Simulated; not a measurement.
# The interstitial Mg_i (void) in SiC (P6_3mc) at charge 0, part 2 of 2

Aim: the structure, spin and electronic states of Mg_i (void) in SiC (P6_3mc) with charge 0. The model is a cell of 108 host atoms with 1 Mg put in.

Plane-wave PAW DFT, r2SCAN; relaxation and single points of a defect supercell.

So far: Starting point; Relaxing the atoms, r2SCAN.

### Step 3. Single point

Level of this step: plane-wave PAW DFT, r2SCAN; single point of a neutral defect supercell on the structure relaxed with r2SCAN; PAW set soft_1.

Defect states can disperse in a cell of this size, so the energy is taken again at a 2×2×2 shifted mesh, on the relaxed structure. This run also reports how far each state near the gap is spread, and the spin density at the nuclei.

The sampling is now a 2×2×2 shifted mesh.

Input file q0_M2.point/input.yaml:

```yaml
crystal:
  checkpoint: "../q0_M2.relax.run"
  host: checkpoint
basis:
  ecutwfc: 500
  xc_grid: 2
hamiltonian:
  xc: r2scan
  pseudopotentials: { kind: paw, paw: { folder: soft_1 } }
kpoints:
  mp_grid: { grid: [2, 2, 2], shift: [0.5, 0.5, 0.5] }
magnetization:
  spin_polarized: true
  initial_magnetization: 2
  spin_locking: { lock_magnetization: hard }
scf:
  occupations: { method: fermi_dirac, width: 0.01 }
  max_iter: 100
output:
  forces: true
  eigenvalues: true
  charged_corrections:
    epsilon: [7.09, 7.09, 7.35]
    static_epsilon: [10.43, 10.43, 10.95]
    defect_position: [0.111111, 0.222222, 0.437048]
  eigenstates: { localisation: true }
  populations: true
  efg: {}
  band_densities: [{ bands: [v1, v1] }, { bands: [c1, c1] }]
  write_density: true
  write_potential: true
  volumetric_format: npy
checkpoint:
  read: "../q0_M2.relax.run"
  write: "../q0_M2.point.run"
  compress: false
  write_wavefunctions: false
  write_every: 100000
```

Run with:

```console
$ dft run input.yaml --threads 4 --pin off --max-ram 15073MiB --backend cpu --events-out ev --progress --plain --runs-dir out
```

Numbers of over 12 decimals in the logs are rounded to 6 here.

The program printed:

```text
[...]
crystal.checkpoint: the structure is that of <dir>, a `relax` run, at its step 6: its result, under r2scan at a charge of 0 e; 109 atoms read, 0 with a starting moment; crystal.structure_sha256 for this input is
[...]
Crystal: 109 atoms, lattice volume = 1116.095 Å³
Basis set: ecut = 500 eV, 28399 PW (Γ), exchange–correlation on 144×144×240 points (8 copies of the dense FFT grid, shifted against one another)
Bands: 331, of which v1, the nominal top of the filled ones, is band 221 counted from 1 (220 counted from 0)
Symmetry: 1 space group operations
[...]
k-points: 4 of 8 (time reversal used)
[...]
Stability of the state it starts from, as read at its close in the collinear treatment: not read, because the mixer in use, unlike msr1, does not test its closes by its own steps (another_mixer); its run was given moments
Starting moments: Σ|m| = 2 μB on 109 of 109 sites; this step starts from the density that it was given
[...]
SCF iter  11: F=-50050.607000 eV  HF=-50050.607000 eV  |F-HF|=3.06e-9  |Δ(HF+E_count)|=   8.76e-9  Δρ=5.85e-7 (↑5.85e-7 ↓5.41e-7)  dr2=1.03e-8  dr2_τ=4.24e-11  dr2_m=3.11e-10  M=2.000 μB ∫|m|=2.056 μB  ethr=8.37e-12  ⟨swp⟩=7.0  Hψ=12784  notcnv=0
SCF 1 converged in 11 iterations: F = -50050.607000 eV  dr2 = 1.03e-8
[...]
this state was not tested for a lower state beside it, because the mixer in use, unlike msr1, does not test its closes by its own steps (another_mixer; see scf.mixing.algorithm and scf.lower_state_search)
SCF converged after 11 iterations
Magnetization: 2.0000 μB (222.0000 up, 220.0000 down)
Absolute magnetization: 2.0621 μB (∫|ρ↑−ρ↓|, with the PAW one-centre terms)
[...]
Per-site moments (μB) at R_I (Å): [(0.00245705, 0.775139), (0.00519828, 0.759379), (0.00713031, 0.772862), [... 106 left out ...]
Free energy (F): -50050.607000 eV
[...]
Internal energy: -50050.607000 eV  (E = F + TS)
E sigma→0 (E₀):  -50050.607000 eV
Entropy (-TS):   -0.000000 eV (-0.000 meV/atom)
Fermi energy:    12.181757 (↑ 12.368606, ↓ 10.844426) eV
[...]
--- Forces (eV/Å), atoms counted from 1 ---
  atom   1  Si     0.05154239    -0.02541635     0.07726128
  atom   2  Si     0.00852205    -0.00065871    -0.03625064
  [... 2 atoms left out ...]
  atom   5  Si     0.02799311     0.00704688     0.00469677
  [... 2 atoms left out ...]
  atom   8  C      0.13524118    -0.00613680     0.02168930
  [... 2 atoms left out ...]
  atom  11  C     -0.08163136     0.07899596    -0.02196043
  [... 5 atoms left out ...]
  atom  17  Si     0.07924137    -0.06481100     0.00971076
  [... 2 atoms left out ...]
  atom  20  C      0.16891337    -0.11338920    -0.01875855
  [... 2 atoms left out ...]
  atom  23  C     -0.02656666     0.05824242     0.01619644
  [... 29 atoms left out ...]
  atom  53  Si    -0.00869852    -0.05081912    -0.00509083
  [... 2 atoms left out ...]
  atom  56  C      0.07571075    -0.11002421     0.01967716
  [... 26 atoms left out ...]
  atom  83  C     -0.03962513     0.04366123     0.02555371
  [... 25 atoms left out ...]
  atom 109  Mg     0.02288237    -0.02596675    -0.05469433
  max |Σ_I F_I| component: 4.79e-2 eV/Å
--- PAW observables at the nuclei: V_zz in 10²¹ V/m², potentials from the cell's mean, atoms counted from 1 ---
  [... 8 lines on atoms farther from the defect left out ...]
  atom   5  Si V_zz =    -5.520335   η = 0.3431   by run symmetry: allowed
            electrostatic potential = -1361.134611 V   contact ρ = 12851.432655 e/Å³   contact ρ_s (e/Å³): all electrons +0.135925, valence +0.130916
  [... 4 lines on atoms farther from the defect left out ...]
  atom   8  C  V_zz =    -0.896127   η = 0.6145   by run symmetry: allowed
[...]
atom  11  C  V_zz =    +0.604745   η = 0.9347   by run symmetry: allowed
[...]
atom  17  Si V_zz =    -5.779834   η = 0.2650   by run symmetry: allowed
[...]
atom  20  C  V_zz =    -0.887894   η = 0.5744   by run symmetry: allowed
[...]
atom  23  C  V_zz =    +0.571660   η = 0.6887   by run symmetry: allowed
[...]
atom  53  Si V_zz =    -5.561887   η = 0.3364   by run symmetry: allowed
[...]
atom  56  C  V_zz =    -0.891914   η = 0.6184   by run symmetry: allowed
[...]
atom  83  C  V_zz =    +0.572241   η = 0.6857   by run symmetry: allowed
[...]
atom 109  Mg V_zz =    +1.320725   η = 0.0555   by run symmetry: allowed
[...]
--- Band table (eV; the first three rows and the last of 8) ---
[...]
[... further k-points left out ...]
--- Löwdin populations: 109 sites ---
  site symbol       q [e]    m [muB]
     0     Si      2.9338     0.0118
     1     Si      3.0268     0.0247
  [... 2 atoms left out ...]
     4     Si      3.0894     0.0524
  [... 2 atoms left out ...]
     7      C      5.0591     0.0089
  [... 2 atoms left out ...]
    10      C      4.9987     0.0146
  [... 5 atoms left out ...]
    16     Si      3.0860     0.0454
  [... 2 atoms left out ...]
    19      C      5.0575     0.0097
  [... 2 atoms left out ...]
    22      C      5.0003     0.0117
  [... 29 atoms left out ...]
    52     Si      3.0897     0.0527
  [... 2 atoms left out ...]
    55      C      5.0590     0.0090
  [... 26 atoms left out ...]
    82      C      5.0000     0.0118
  [... 25 atoms left out ...]
   108     Mg      8.2763     0.0069
  spilling = 0.010771 (of n_electrons = 442.000000)
--- Band densities, each state counted as filled ---
  window                                       electrons  max residual (eV)  cut levels
  bands: [v1, v1]                    1.000000 + 1.000000             1.4e-4           0
  bands: [c1, c1]                    1.000000 + 1.000000             1.3e-4           0
```

It took 10 min on 4 threads of Arm Neoverse V1, shared host; peak memory 9.2 GiB.

The column dr2 measures how far the density is from self-consistency, as an energy; F and HF (Harris–Foulkes) agree once it is small.

Under r2SCAN at a 2×2×2 shifted mesh the largest force component on this structure is 0.17 eV/Å, so it isn't at rest in these settings.

States next to the filling edge at the first k-point, on the run's own zero (eigenstates.tsv). The participation number counts the atoms that a state is spread over, of 109; bands count from 0.

```tsv
spin	band	energy (eV)	occupation	participation	largest share on	share
down	214	8.843	1.00	57.3	C96	0.03
down	215	8.883	1.00	69.2	C70	0.03
down	216	9.056	1.00	77.0	C55	0.02
down	217	9.071	1.00	76.2	C43	0.02
down	218	9.189	1.00	66.3	C7	0.03
down	219	9.309	1.00	72.3	C60	0.02
down	220	12.313	0.00	86.1	Si53	0.02
down	221	12.342	0.00	98.0	Si17	0.02
down	222	12.600	0.00	88.0	Si4	0.02
down	223	12.640	0.00	94.7	Si17	0.02
down	224	12.941	0.00	101.8	Si14	0.01
up	216	9.041	1.00	76.7	C55	0.02
up	217	9.056	1.00	75.8	C43	0.02
up	218	9.174	1.00	65.9	C7	0.03
up	219	9.296	1.00	71.9	C60	0.02
up	220	12.184	1.00	74.0	Si53	0.03
up	221	12.233	1.00	93.4	Si17	0.02
up	222	12.504	0.00	81.7	Si4	0.02
up	223	12.542	0.00	90.2	Si16	0.02
up	224	12.851	0.00	100.0	Si17	0.02
up	225	13.290	0.00	95.2	Si53	0.02
up	226	13.449	0.00	90.8	Si14	0.02
```

Under r2SCAN at the first k-point of a 2×2×2 shifted mesh, the highest filled state is spin up, spread over 93 of 109 atoms, and the lowest empty one, 0.08 eV above it, is spin down, spread over 86 of 109 atoms.

Löwdin populations of the atoms near the centre, and their excess over far atoms of the same element, which can also hold differences between inequivalent host sites (the log counts sites from 0):

```tsv
atom	distance from the centre (Å)	electrons	excess
Mg109	0.04	8.276	-
C56	2.03	5.059	0.079
C8	2.03	5.059	0.079
C20	2.06	5.057	0.077
Si53	2.22	3.090	0.144
Si5	2.23	3.089	0.144
Si17	2.24	3.086	0.141
C11	2.36	4.999	0.018
```

The atoms' spheres hold 0.39 of the 2 μB, none over 0.01 μB.

Contact couplings A = (2/3) μ0 ge μB gN μN ρs / (2S h), for each element's most abundant magnetic isotope:

```tsv
atom	isotope	distance from the centre (Å)	contact spin density (e/Å³)	A (MHz)
C11	13C	2.36	0.273	22.7
C71	13C	4.96	0.237	19.8
C83	13C	2.36	0.231	19.2
C107	13C	3.99	0.230	19.2
C23	13C	2.36	0.230	19.2
C59	13C	3.99	0.230	19.1
C95	13C	4.00	0.225	18.8
C47	13C	4.95	0.217	18.1
C35	13C	4.96	0.217	18.1
C93	13C	6.75	0.198	16.5
```

Spin density in the ac plane at fractional y = 0.222, through the centre, with atoms of Si and C and Mg within 0.45 Å of it.

Ten even steps from '0' (-0.39 × 1e-3 e/Å³) to '9' (8.08 × 1e-3 e/Å³), each cell a mean:
```
10000123210001122110001232
11111111111111111111111111
11222100012222100012221000
11111110111111110111111110
21002322211012322221012222
21001222210001222210001222
11101111112100111111121111
22211134323321123223321234
52100269842001256421002588
31000146531000133210001365
21111111232211011111111112
45555410389865310366777401
44334531389987521478998522
11221221123443211233443211
00011210000111100000111100
22345520022223210122233211
45677631245555411345666311
36787410136764200246774200
25885200136763100147852000
33221001123211111222211111
44211222233112322342112223
22100111122100111222100112
01122100001111000011121000
11112222111122211111122221
```
Columns run along a (9.2 Å), rows up along c (15.1 Å). Atoms in or near the plane, at fractional coordinates: Si at (0.11, 0.83), Si at (0.11, 0.17), C at (0.11, 0.71), C at (0.11, 0.04), Si at (0.45, 0.83), Si at (0.45, 0.16), C at (0.44, 0.71), C at (0.44, 0.04), Si at (0.78, 0.83), Si at (0.78, 0.17), C at (0.78, 0.71), C at (0.78, 0.04), Mg at (0.11, 0.43).

Electrostatic potential energy in the ac plane at fractional y = 0.222, through the centre, with atoms of Si and C and Mg within 0.45 Å of it. With pseudopotentials it is smooth inside the atoms' cores, unlike the true potential.

Values in eV, 13 rows by 16 columns, each cell a mean:
```
  9  11  11   9   6   8  11  11  10   7   7  10  11  11   8   5
  4  -9  -9   4   9   7  -7 -10  -1   9   9  -2 -10  -6   8   9
  1 -12 -12   2  11   6 -11 -11  -6  10  10  -6 -11 -11   7  11
  6 -21 -19   7   8   9 -12 -24   0   9   9  -2 -25 -10   9   8
  8   4   4   7   2   6   6   2   8   3   4   8   2   6   5   2
 11  12  12  11   8   9  12  13  12   9   9  12  13  12   9   8
  4  -6  -4   5   4   6  10  11   9   2   2   9  11  10   5   4
 -3 -27 -25   1   9  11  12  13  12   9  10  12  13  12  10   8
  8   9   8   7   2   5  10  11   8   1   3  10  12  10   4   3
 10   9   9  10   9  10   9   9  10   9  10  10   9   9   9   9
 -3 -15 -16   0   9   4 -15 -13  -8   8   8 -11 -13 -14   6   9
  5 -10  -9   7  12   9  -5 -12   2  11  11   0 -12  -4  10  12
  4 -24 -21   5   4   6 -14 -27  -1   5   5  -4 -28 -11   6   4
```
Columns run along a (9.2 Å; values clipped at the 3rd and 97th percentile), rows up along c (15.1 Å). Atoms in or near the plane, at fractional coordinates: Si at (0.11, 0.83), Si at (0.11, 0.17), C at (0.11, 0.71), C at (0.11, 0.04), Si at (0.45, 0.83), Si at (0.45, 0.16), C at (0.44, 0.71), C at (0.44, 0.04), Si at (0.78, 0.83), Si at (0.78, 0.17), C at (0.78, 0.71), C at (0.78, 0.04), Mg at (0.11, 0.43).

Valence density in the ac plane at fractional y = 0.222, through the centre, with atoms of Si and C and Mg within 0.45 Å of it. It is the smooth field of the valence electrons, not physical close to the nuclei.

Ten steps, logarithmic in the rise over the least value, from '0' (0 e/Å³) to '9' (18 e/Å³), each cell a mean:
```
11221111111221111112211111
10000111110000111110000111
22111222221111222221112222
22111222222112222221112222
11111111111111111111111111
12333100013332100123332100
24444311134444211234443211
23444321234443221234443212
11221111111221111111211111
10000011100000111100000111
11000123210001233210001232
21001233321001233210001233
13663112110000122110001122
16997111100000111100000111
22452222210001223210001222
21001223221001233210001233
10000112110000122110001121
10000111110000111100001111
21111222221112222221112222
22112222222112222221112222
11111111111111111111111111
12333100013332100123332100
24444311134444211234443211
23444321234443221234443212
```
Columns run along a (9.2 Å), rows up along c (15.1 Å). Atoms in or near the plane, at fractional coordinates: Si at (0.11, 0.83), Si at (0.11, 0.17), C at (0.11, 0.71), C at (0.11, 0.04), Si at (0.45, 0.83), Si at (0.45, 0.16), C at (0.44, 0.71), C at (0.44, 0.04), Si at (0.78, 0.83), Si at (0.78, 0.17), C at (0.78, 0.71), C at (0.78, 0.04), Mg at (0.11, 0.43).

From the caveats of place-levels on the r2SCAN run of this state at a 2×2×2 shifted mesh, each cut to its opening words:

- charge 0 (2 μB): its alignment with the host at atomic sites is doubtful: the mean over the far sites moves by -0.1619 eV from their farther parts to their nearer, more than [...]
- charge 0 (2 μB): its sublattices stand up to 0.0243 Å off the host's, which by the two runs' forces adds about +0.04 eV to its energy against the host's, and moves the band [...]
- charge 0 (2 μB): its displacements don't fall off away from the defect: farther atoms stand 0.012 Å off the host's places
- charge 0 (2 μB): its moments are held at its close (magnetization.spin_locking), by a field of 0.052 eV a Bohr magneton, and its energy and levels are of the state that this [...]
- charge 0 (2 μB): flagged: stability check not made

### Step 4. Results

- charge: 0
- total moment: 2.00 μB, locked in the input
- energy over the lowest state of this charge, uncorrected: 0.04 eV
- energy gained in the first finished relaxation of this state as set up: 7.24 eV, from the start as set up
- largest displacement from the places given at the start: 0.23 Å
- neighbours of Mg109: C 2.02, C 2.02, C 2.03, Si 2.24, Si 2.25, Si 2.25 Å
- highest filled state at the first k-point: spin up, spread over 93 of 109 atoms
- lowest empty state at the first k-point: 0.08 eV above it, spin down, spread over 86 of 109 atoms

**Reading.** At charge 0 the cell relaxes by 7.24 eV from its start (a figure that depends in part on that start) in its first finished relaxation; after the last one (r2SCAN) atoms stand up to 0.23 Å from the places given at the start; at the first k-point the highest filled state is spread over 93 of 109 atoms and the lowest empty one lies 0.08 eV above it. place-levels (r2SCAN) holds charge 0 at 0 μB (lowest) and 2 μB (0.04 eV over the lowest), and puts (+1/0) at 2.43 eV above the valence top, with a gap of 2.37 eV. Another run of this charge, with another spin or start, lies 0.04 eV lower under r2SCAN at a 2×2×2 shifted mesh, a margin that sampling or further relaxation can turn. The energy fell by 7.239 eV from the randomly displaced start; against the sites as typed, Si17 ends farthest off, by 0.23 Å, once the mean shift is taken out. Under r2SCAN the spin or a carrier reads as spread out; as far as it is, those hyperfine couplings shrink as the cell grows and aren't those of a centre alone. What this leaves open: r2SCAN makes the gap too small and tends to spread out bound carriers; force components of up to 0.17 eV/Å remain in a run at the final settings.

[Logs are printed without paths, hosts, clocks, repeated set-up lines and the standing remarks that a program may print on its own settings, such as how far it seeks lower states.]

[Hosts, paths, dates, database ids (printed as entryN), source tags and the programs' standing remarks are cut or masked in the printed files.]

[A defect's name tells the site on which it was built; relaxed atoms can leave that site.]

[For some hosts the program warned that the k-mesh of the response run may be too coarse for force constants and the static dielectric constant; such warnings are not shown here.]
